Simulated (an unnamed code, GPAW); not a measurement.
# Bands by layer and vacuum level of the (001) face of WSi2 (12-atom slab), part 3 of 3

Aim: the bands that angle-resolved photoemission would see on the (001) face of WSi2 (12-atom slab), and the vacuum level. Spin–orbit coupling is left out of the bands unless a step names it.

The unnamed code and GPAW 26.7.0; DFT, PBE, plane-wave PAW, default files, scalar-relativistic.

So far, work function, upper face (eV): step 3 (relaxing the atoms) 4.49.

## 4. Layer-resolved bands, DOS and potential (continued)

Shapes are the site's partial DOS without matrix elements, which overweights lines from ligand s bands. Table of intensity by emission energy less the core level's binding energy, zero at the Fermi level; read off at these points; values in % of the unpolarised maximum:

```
emission energy less the core level's binding energy (eV)  Si K-beta  Si K-beta, E along x  Si K-beta, E along y  Si K-beta, E along z  Si L2,3  W L-beta5
                                                    -15.0      0.903                 0.886                 0.886                 0.937     1.25       7.39
                                                    -14.0       1.64                  1.61                  1.61                  1.71     4.58       9.13
                                                    -13.0       4.31                  4.30                  4.30                  4.31     21.4       11.5
                                                    -12.0       8.79                  9.12                  9.12                  8.13     35.8       14.9
                                                    -11.0       13.6                  13.9                  13.9                  13.0     45.4       19.4
                                                    -10.0       19.2                  17.7                  17.7                  22.3     70.1       25.0
                                                     -9.0       22.2                  17.5                  17.5                  31.8     96.5       31.5
                                                     -8.0       23.8                  20.4                  20.4                  30.7     69.1       38.6
                                                     -7.0       28.2                  27.6                  27.6                  29.5     40.6       47.1
                                                     -6.0       43.1                  44.4                  44.4                  40.4     35.0       57.9
                                                     -5.0       50.3                  51.5                  51.5                  48.0     35.4       71.5
                                                     -4.0       58.9                  63.3                  63.3                  50.2     28.1       86.5
                                                     -3.0       77.3                  81.1                  81.1                  69.8     29.1       98.0
                                                     -2.4       99.7                   107                   107                  85.3     26.8      100.0
                                                     -2.3       99.2                   107                   107                  83.5     25.2       99.8
                                                     -2.0       84.9                  92.5                  92.5                  69.9     19.6       98.4
                                                     -1.0       33.8                  29.7                  29.7                  41.9     20.7       86.0
                                                      0.0       19.3                  12.1                  12.1                  31.6     8.51       67.0
                                                      1.0       3.67                  3.11                  3.11                  4.59    0.354       48.1
```

Broadened DOS, unweighted empty DOS against E, zero at the Fermi level; read off at these points:

E (eV), broadened DOS, unweighted empty DOS (states/eV/cell) and a bar:
```
    -0.93       0.00 
    -0.82       0.00 
    -0.72       0.00 
    -0.62       0.01 
    -0.53       0.04 
    -0.42       0.12 #
    -0.33       0.31 ##
    -0.23       0.68 ###
    -0.12       1.30 ######
    -0.03       2.12 ##########
     0.07       3.04 ###############
     0.17       3.87 ###################
     0.28       4.43 ######################
     0.38       4.64 #######################
     0.47       4.49 ######################
     0.57       4.11 ####################
     0.68       3.64 ##################
     0.78       3.23 ################
     0.88       2.94 ##############
     0.97       2.82 ##############
     1.07       2.85 ##############
     1.18       3.03 ###############
     1.27       3.36 ################
     1.38       3.77 ###################
     1.48       4.20 #####################
     1.57       4.58 ######################
     1.68       4.90 ########################
     1.77       5.19 #########################
     1.88       5.48 ###########################
     1.98       5.78 ############################
     2.08       6.11 ##############################
```

The spectra weight each projected shell by its atomic cross section (Dirac–Hartree–Slater) and angular factor, for linear light with the analyser at 54.7° from the polarisation. Broadening, on top of any smearing of the DOS itself: a Gaussian of 0.45 eV and a Lorentzian of 0.2 eV plus 0.03 times the binding energy (full widths), Fermi edge at 300 K. Each atom is damped by exp[−depth/(λ cos θ)], θ = 60° from the normal, λ from the universal curve. Curves are cut 10 eV under the photon energy, above any shell that the free atom's threshold puts out of reach, or at the lower edge of the window: 11.2 eV at 21.2 eV, 15.6 eV at 40.8 eV, 15.6 eV at 1253.6 eV, 15.6 eV at 1486.7 eV and 15.6 eV at 8047.8 eV. A star in tables and legends marks shells that hold the states left over by the projection (1.7 % of the filled ones), a stand-in for orbitals that the files don't project on. Dipole terms alone, which is rough above 3 keV; no background, satellites or final-state effects.

Share of each shell in the spectrum's area (%), by photon energy:

```
shell  21.2 eV  40.8 eV  1253.6 eV  1486.7 eV  8047.8 eV
Si 3s      1.0      5.7       14.5       13.8       13.5
Si 3p      2.5      7.7        5.7        4.6        1.0
 W 6s      0.0      0.1        1.3        1.4        5.1
 W 5d     96.2     86.3       78.2       79.9       79.5
```

Regions along c: top from 19.1 to 26.3 Å, middle from 12.0 to 18.4 Å.

States with weight above 0.08 nearest the zero at M of the zone, within the window kept, -8.0 to 3.0 eV (levels that the program groups as degenerate share a row):

```
E (eV)  weight, total  weight, top  weight, middle
 -5.24           2.00         0.54            0.37
 -3.88           2.00         0.41            1.04
 -3.78           2.00         0.88            0.20
 -3.73           2.00         0.91            0.13
 -2.69           2.00         0.34            1.30
 -2.10           2.00         0.54            0.81
 -1.78           2.00         0.77            0.27
 -1.67           2.00         0.27            1.37
  0.27           2.00         0.57            0.71
  2.17           2.00         0.56            0.82
```

States with weight above 0.08 nearest the zero at Γ of the zone, within the window kept, -8.0 to 3.0 eV (levels that the program groups as degenerate share a row):

```
E (eV)  weight, total  weight, top  weight, middle
 -1.50           2.00         0.56            0.77
 -0.47           2.00         0.51            0.92
  0.35           2.00         0.55            0.68
  0.72           1.00         0.43            0.05
  0.83           1.00         0.31            0.37
  0.85           1.00         0.44            0.11
  0.85           1.00         0.45            0.06
  0.93           1.00         0.19            0.62
  1.00           1.00         0.06            0.88
  1.33           2.00         0.60            0.68
```

States with weight above 0.08 nearest the zero at X of the zone, within the window kept, -8.0 to 3.0 eV (levels that the program groups as degenerate share a row):

```
E (eV)  weight, total  weight, top  weight, middle
 -3.29           2.00         0.40            0.93
 -2.56           2.00         0.91            0.15
 -2.55           2.00         0.24            1.46
 -2.50           2.00         0.09            1.75
 -2.00           2.00         0.99            0.01
 -0.37           2.00         0.13            1.61
 -0.27           2.00         0.92            0.12
 -0.11           2.00         0.85            0.23
  2.72           2.00         0.39            1.13
  2.88           2.00         0.62            0.74
```

The largest force component on a free atom is 0.050 eV/Å, a little over the usual target of 0.03 eV/Å. At the Fermi level the DOS is 4.49 states/eV a cell, and on the broadened curves W 5d holds 63 % of the total there.

## 5. GPAW: core holes

This step: DFT, PBE, PAW datasets of GPAW, plane waves, scalar-relativistic (GPAW 26.7.0).

System of this step: Si2W. The cell holds 48 atoms: 32 Si and 16 W. Its edges and angles: a = 6.428 Å, b = 6.428 Å, c = 30.333 Å, α = 90.0°, β = 90.0°, γ = 90.0°. It derives from Si2W. How the cell was made: stoichiometric; both faces alike. Regions: L1, 4 atoms (4 Si); L2, 4 atoms (4 W); L3, 4 atoms (4 Si); mid, 8 atoms (8 Si); rest, 28 atoms (16 Si and 12 W). Vacuum lies along c.

Core holes in GPAW use datasets generated with one core electron removed, a separate route to the same levels.

Input file run.py:

```python
import json
import numpy as np
from ase import Atoms
from ase.parallel import paropen
from gpaw import GPAW, PW, FermiDirac, Mixer, MixerDif, setup_paths

setup_paths.insert(0, '.')
atoms = Atoms(['Si', 'Si', 'Si', 'Si', 'W', 'W', 'W', 'W', 'Si', 'Si', 'Si', 'Si', 'Si', 'Si', 'Si', 'Si', 'W', 'W', 'W', 'W', 'Si', 'Si', 'Si', 'Si', 'Si', 'Si', 'Si', 'Si', 'W', 'W', 'W', 'W', 'Si', 'Si', 'Si', 'Si', 'Si', 'Si', 'Si', 'Si', 'W', 'W', 'W', 'W', 'Si', 'Si', 'Si', 'Si'],
              cell=[[6.4276, 0.0, 0.0], [0.0, 6.4276, 0.0], [0.0, 0.0, 30.333415]],
              scaled_positions=[[0.25, 0.25, 0.73586], [0.25, 0.75, 0.73586], [0.75, 0.25, 0.73586], [0.75, 0.75, 0.73586], [0.5, 0.5, 0.693462], [0.5, 1.0, 0.693462], [1.0, 0.5, 0.693462], [1.0, 1.0, 0.693462], [0.25, 0.25, 0.651481], [0.25, 0.75, 0.651481], [0.75, 0.25, 0.651481], [0.75, 0.75, 0.651481], [0.5, 0.5, 0.608396], [0.5, 1.0, 0.608396], [1.0, 0.5, 0.608396], [1.0, 1.0, 0.608396], [0.25, 0.25, 0.564532], [0.25, 0.75, 0.564532], [0.75, 0.25, 0.564532], [0.75, 0.75, 0.564532], [0.5, 0.5, 0.521863], [0.5, 1.0, 0.521863], [1.0, 0.5, 0.521863], [1.0, 1.0, 0.521863], [0.25, 0.25, 0.478137], [0.25, 0.75, 0.478137], [0.75, 0.25, 0.478137], [0.75, 0.75, 0.478137], [0.5, 0.5, 0.435468], [0.5, 1.0, 0.435468], [1.0, 0.5, 0.435468], [1.0, 1.0, 0.435468], [0.25, 0.25, 0.391604], [0.25, 0.75, 0.391604], [0.75, 0.25, 0.391604], [0.75, 0.75, 0.391604], [0.5, 0.5, 0.348519], [0.5, 1.0, 0.348519], [1.0, 0.5, 0.348519], [1.0, 1.0, 0.348519], [0.25, 0.25, 0.306538], [0.25, 0.75, 0.306538], [0.75, 0.25, 0.306538], [0.75, 0.75, 0.306538], [0.5, 0.5, 0.26414], [0.5, 1.0, 0.26414], [1.0, 0.5, 0.26414], [1.0, 1.0, 0.26414]],
              pbc=(True, True, True))
params = dict(mode=PW(420),
              xc='PBE',
              kpts={'size': (6, 6, 1), 'gamma': True},
              occupations=FermiDirac(0.05),
              nbands=-11,
              maxiter=200,
              txt='gs.txt',
              mixer=Mixer(0.05, 8, 80))
atoms.calc = calc = GPAW(**params)
atoms.get_potential_energy()
ef = calc.get_fermi_level()
nk, ns = len(calc.get_ibz_k_points()), calc.get_number_of_spins()
out = dict(free=atoms.get_potential_energy(force_consistent=True), ef=ef, nel=calc.get_number_of_electrons(), cell=atoms.cell[:], frac=atoms.get_scaled_positions(wrap=False),
           eig=[[calc.get_eigenvalues(k, s) for k in range(nk)] for s in range(ns)], forces=atoms.get_forces(apply_constraint=False))
out['v'] = calc.get_electrostatic_potential().mean(axis=(0, 1))
out['site_potential'] = calc.get_atomic_electrostatic_potentials()
e0 = out['free'] + calc.get_reference_energy()
out['levels'] = {}
for i in [0, 4, 8, 20]:
    hole = atoms.copy()
    hole.calc = GPAW(**{**params, 'charge': -1, 'txt': f'hole{i}.txt', 'setups': {**params.get('setups', {}), i: 'hole' + params.get('setups', {}).get(atoms[i].symbol, '')}})
    out['levels'][i] = hole.get_potential_energy(force_consistent=True) + hole.calc.get_reference_energy() - e0
    with paropen('out.json', 'w') as f:
        json.dump(out, f, default=lambda a: a.tolist())
```

On the command line:

```
$ gpaw-setup -f PBE Si > setup.log
$ gpaw-setup -f PBE W > setup.log
$ gpaw-setup -f PBE --core-hole=4f,1.0 --name=hole W > setup.log
$ gpaw-setup -f PBE --core-hole=2p,1.0 --name=hole Si > setup.log
$ OMP_NUM_THREADS=1 mpirun -n 8 gpaw python run.py > run.log
```

Numbers of over 12 decimals in the logs are rounded to 6 here.

The log of the run:

```text
__  _  _
 | _ |_)|_||  |
 |__||  | ||/\| - 26.7.0

units:  Angstrom and eV
cores:  8
OpenMP: True

Versions:

Paths:

Git-hashes:

OMP_NUM_THREADS: 1

Environment variables:
  GPAW_CPUPY:          False
  GPAW_DEBUG:          False
  GPAW_MPI_BACKEND:    cgpaw
  GPAW_MPI_OPTIONS:    None
  GPAW_NO_C_EXTENSION: False
  GPAW_NO_GPU_MPI:     False
  GPAW_TRACE:          False
  GPAW_USE_GPUS:       False

Input parameters:
  mode=PW(ecut=420.0),
  kpts=MonkhorstPack(size=(6, 6, 1), gamma=True),
  maxiter=200,
  mixer=Pulay(name='pulay', nmaxold=8, beta=0.05, weight=80, sigma=0.015, g_ss=None),
  nbands=-11,
  occupations=Occupations(name='fermi-dirac', width=0.05, fixmagmom=False),
  xc=XC(name='PBE')

Diagonalizing LCAO Hamiltonian
Converting LCAO to pw mode
     .---------------.
    /|               |
   / |               |
  /  |               |
 *   |               |
 |   |               |
 |   |               |
 |   |               |
[...]
|   |  Si      Si   |
[...]
| W |Si   W  Si     |
 |   |  Si      Si   |
 W   |   W           |
 | Si|Si   Si Si     |
 |   |  W       W    |
 Si  |   Si          |
 |   |W       W      |
 | Si|  Si Si   Si   |
[...]
Si  |Si Si   Si     |
 | W |     W         |
 |   |  Si      Si   |
 W   |   W           |
 | Si|Si   Si Si     |
 |   |  W       W    |
 Si  |   Si          |
 | Si|W    Si W      |
[...]
Si  |   Si          |
[...]
|   |               |
 |   |               |
 |   .---------------.
 |  /               /
 | /               /
 |/               /
 *---------------*

Atoms  # Å, Bohr magnetons
|    | symbol |        x |        y |         z |    initial magnetic moments |
|----|--------|----------|----------|-----------|-----------------------------|
|  0 |     Si | 1.606900 | 1.606900 | 22.321147 | ( 0.0000,  0.0000,  0.0000) |
|  1 |     Si | 1.606900 | 4.820700 | 22.321147 | ( 0.0000,  0.0000,  0.0000) |
|  2 |     Si | 4.820700 | 1.606900 | 22.321147 | ( 0.0000,  0.0000,  0.0000) |
[...]
|  4 |      W | 3.213800 | 3.213800 | 21.035071 | ( 0.0000,  0.0000,  0.0000) |
|  5 |      W | 3.213800 | 6.427600 | 21.035071 | ( 0.0000,  0.0000,  0.0000) |
|  6 |      W | 6.427600 | 3.213800 | 21.035071 | ( 0.0000,  0.0000,  0.0000) |
[...]
| 42 |      W | 4.820700 | 1.606900 |  9.298344 | ( 0.0000,  0.0000,  0.0000) |
| 43 |      W | 4.820700 | 4.820700 |  9.298344 | ( 0.0000,  0.0000,  0.0000) |
[...]
| 46 |     Si | 6.427600 | 3.213800 |  8.012268 | ( 0.0000,  0.0000,  0.0000) |
| 47 |     Si | 6.427600 | 6.427600 |  8.012268 | ( 0.0000,  0.0000,  0.0000) |

Unit cell  # Å
[...]
|   5p |  6.000 |     -43.233 |    1.355 |
    |   6p |  0.000 |      -1.367 |    1.355 |
    |   5d |  4.000 |      -4.494 |    1.228 |
    |    d |        |      22.717 |    1.228 |

    Using partial waves for W as LCAO basis

Reference energy: -7272709.809698  # eV

eigensolver:
  PPCG
  Converge bands: occupied
  niter=2

density mixing:
  Pulay-Mixer
  Linear mixing parameters: 0.05
  Old densities: 8
  Fourier metric: weight=80, sigma=0.015

occupation numbers:
  Fermi-Dirac:
    width: 0.0500  # eV

poisson solver:
  ecut: 3360.0  # eV

xc functional:
  name: PBE with 2 nearest neighbor stencil

convergence criteria:
- Maximum [total energy] change in last 3 cyles: 0.0005 eV / valence electron
- Maximum integral of absolute [dens]ity change: 0.0001 electrons / valence electron
- Maximum integral of absolute [eigenst]ate change: 4e-08 eV^2 / valence electron
maximum number of iterations: 200

SCF iterations
|iter     |      energy | eigst |  dens |
|---------|-------------|-------|-------|
|iter:   1| -363.703679 | +0.39 |       |
|iter:   2| -362.758635 | -1.05 | -1.16 |
|iter:   3| -362.134263 | -1.87 | -1.21 |
|iter:   4| -361.163857 | -1.70 | -1.23 |
|iter:   5| -360.824704 | -2.19 | -1.34 |
|iter:   6| -360.763654 | -1.73 | -1.43 |
|iter:   7| -360.794378c| -2.75 | -1.76 |
|iter:   8| -360.895590c| -2.10 | -1.78 |
|iter:   9| -360.808652c| -2.45 | -1.92 |
[...]
|iter:  19| -360.803794c| -6.01 | -3.77 |
|iter:  20| -360.803793c| -6.50 | -3.95 |
|iter:  21| -360.803778c| -6.60 | -4.02c|
|iter:  22| -360.803785c| -7.02 | -4.18c|
|iter:  23| -360.803802c| -7.07 | -4.27c|
|iter:  24| -360.803797c| -7.56c| -4.49c|

Converged in 24 steps
Energy contributions relative to reference atoms: (reference = -7272709.809698)

Energy contributions:
  Kinetic:         289.599537
  Coulomb:        -240.703605
  Zero:             -1.183018
  External:          0.000000
  Xc:             -408.444170
  Entropy:          -0.145083
  Spinorbit:         0.000000
  ----------------------------
  Free energy:    -360.876338
  Extrapolated:   -360.803797

dipole moment: (-207.111536, -207.111536, -0.000136)  # |e|*Ang

Fermi level: 4.322
Eigenvalues  # (at kpt = [0.000, 0.000, 0.000])
| band index |      eig [eV] | occ [0-2] |
|------------|---------------|-----------|
|          0 |       -69.182 |     2.000 |
|        ... |               |           |
|        168 |         4.051 |     1.991 |
|        169 |         4.051 |     1.991 |
[...]
|        183 |         5.183 |     0.000 |
|        ... |               |           |
|        186 |         5.646 |     0.000 |

No gap
No difference between direct/indirect transitions

Forces  # eV/Ang
|        x |        y |        z |
|----------|----------|----------|
| -0.00000 | -0.00000 |  0.03169 |  # Si   0
| -0.00000 |  0.00000 |  0.03169 |  # Si   1
|  0.00000 | -0.00000 |  0.03169 |  # Si   2
[...]
|  0.00000 |  0.00000 | -0.03231 |  # Si  46
| -0.00000 |  0.00000 | -0.03231 |  # Si  47

```

The run was cut off at its time limit.

## 6. Outcome

| Item | Value |
| --- | --- |
| work function | 4.51 eV |
| states held at the top | 0.72 eV at Γ (43 % on each face); 0.85 eV at Γ (45 % on each face); -2.00 eV at X (49 % on each face) |

What this shows: The Fermi level of the (001) face of WSi2 (12-atom slab) lies 4.51 eV below the vacuum. 3 levels of weight over 0.3 between −3.0 and 3.0 eV at the labelled points keep to the outer layers (over 36 % in the top region, under 6 % in the middle), as surface states do; of these the nearest to the zero is at 0.72 eV (Γ), an empty state that only inverse or two-photon photoemission would see. At 21.2 eV the valence spectrum has its highest listed peaks within 10.8 eV at 0.4 eV (W 5d) and 2.3 eV (W 5d). At 1486.7 eV the valence spectrum has its highest listed peaks within 13 eV at 0.4 eV (W 5d) and 2.3 eV (W 5d). The shell named is the one with most of the intensity, cross sections included, not always the one with most states there. Spin–orbit coupling is left out, which matters for the heavy atoms here.

[Logs are printed without paths, hosts, clocks, repeated set-up lines and the standing remarks that a program may print on its own settings, such as how far it seeks lower states.]

[Hosts, paths, dates, database ids (printed as entryN), source tags and the programs' standing remarks are cut or masked in the printed files.]

[Maps of the electrostatic potential energy from the unnamed code leave out the sawtooth potential of an applied field or a dipole correction, so their vacuum need not be flat; work functions include it.]
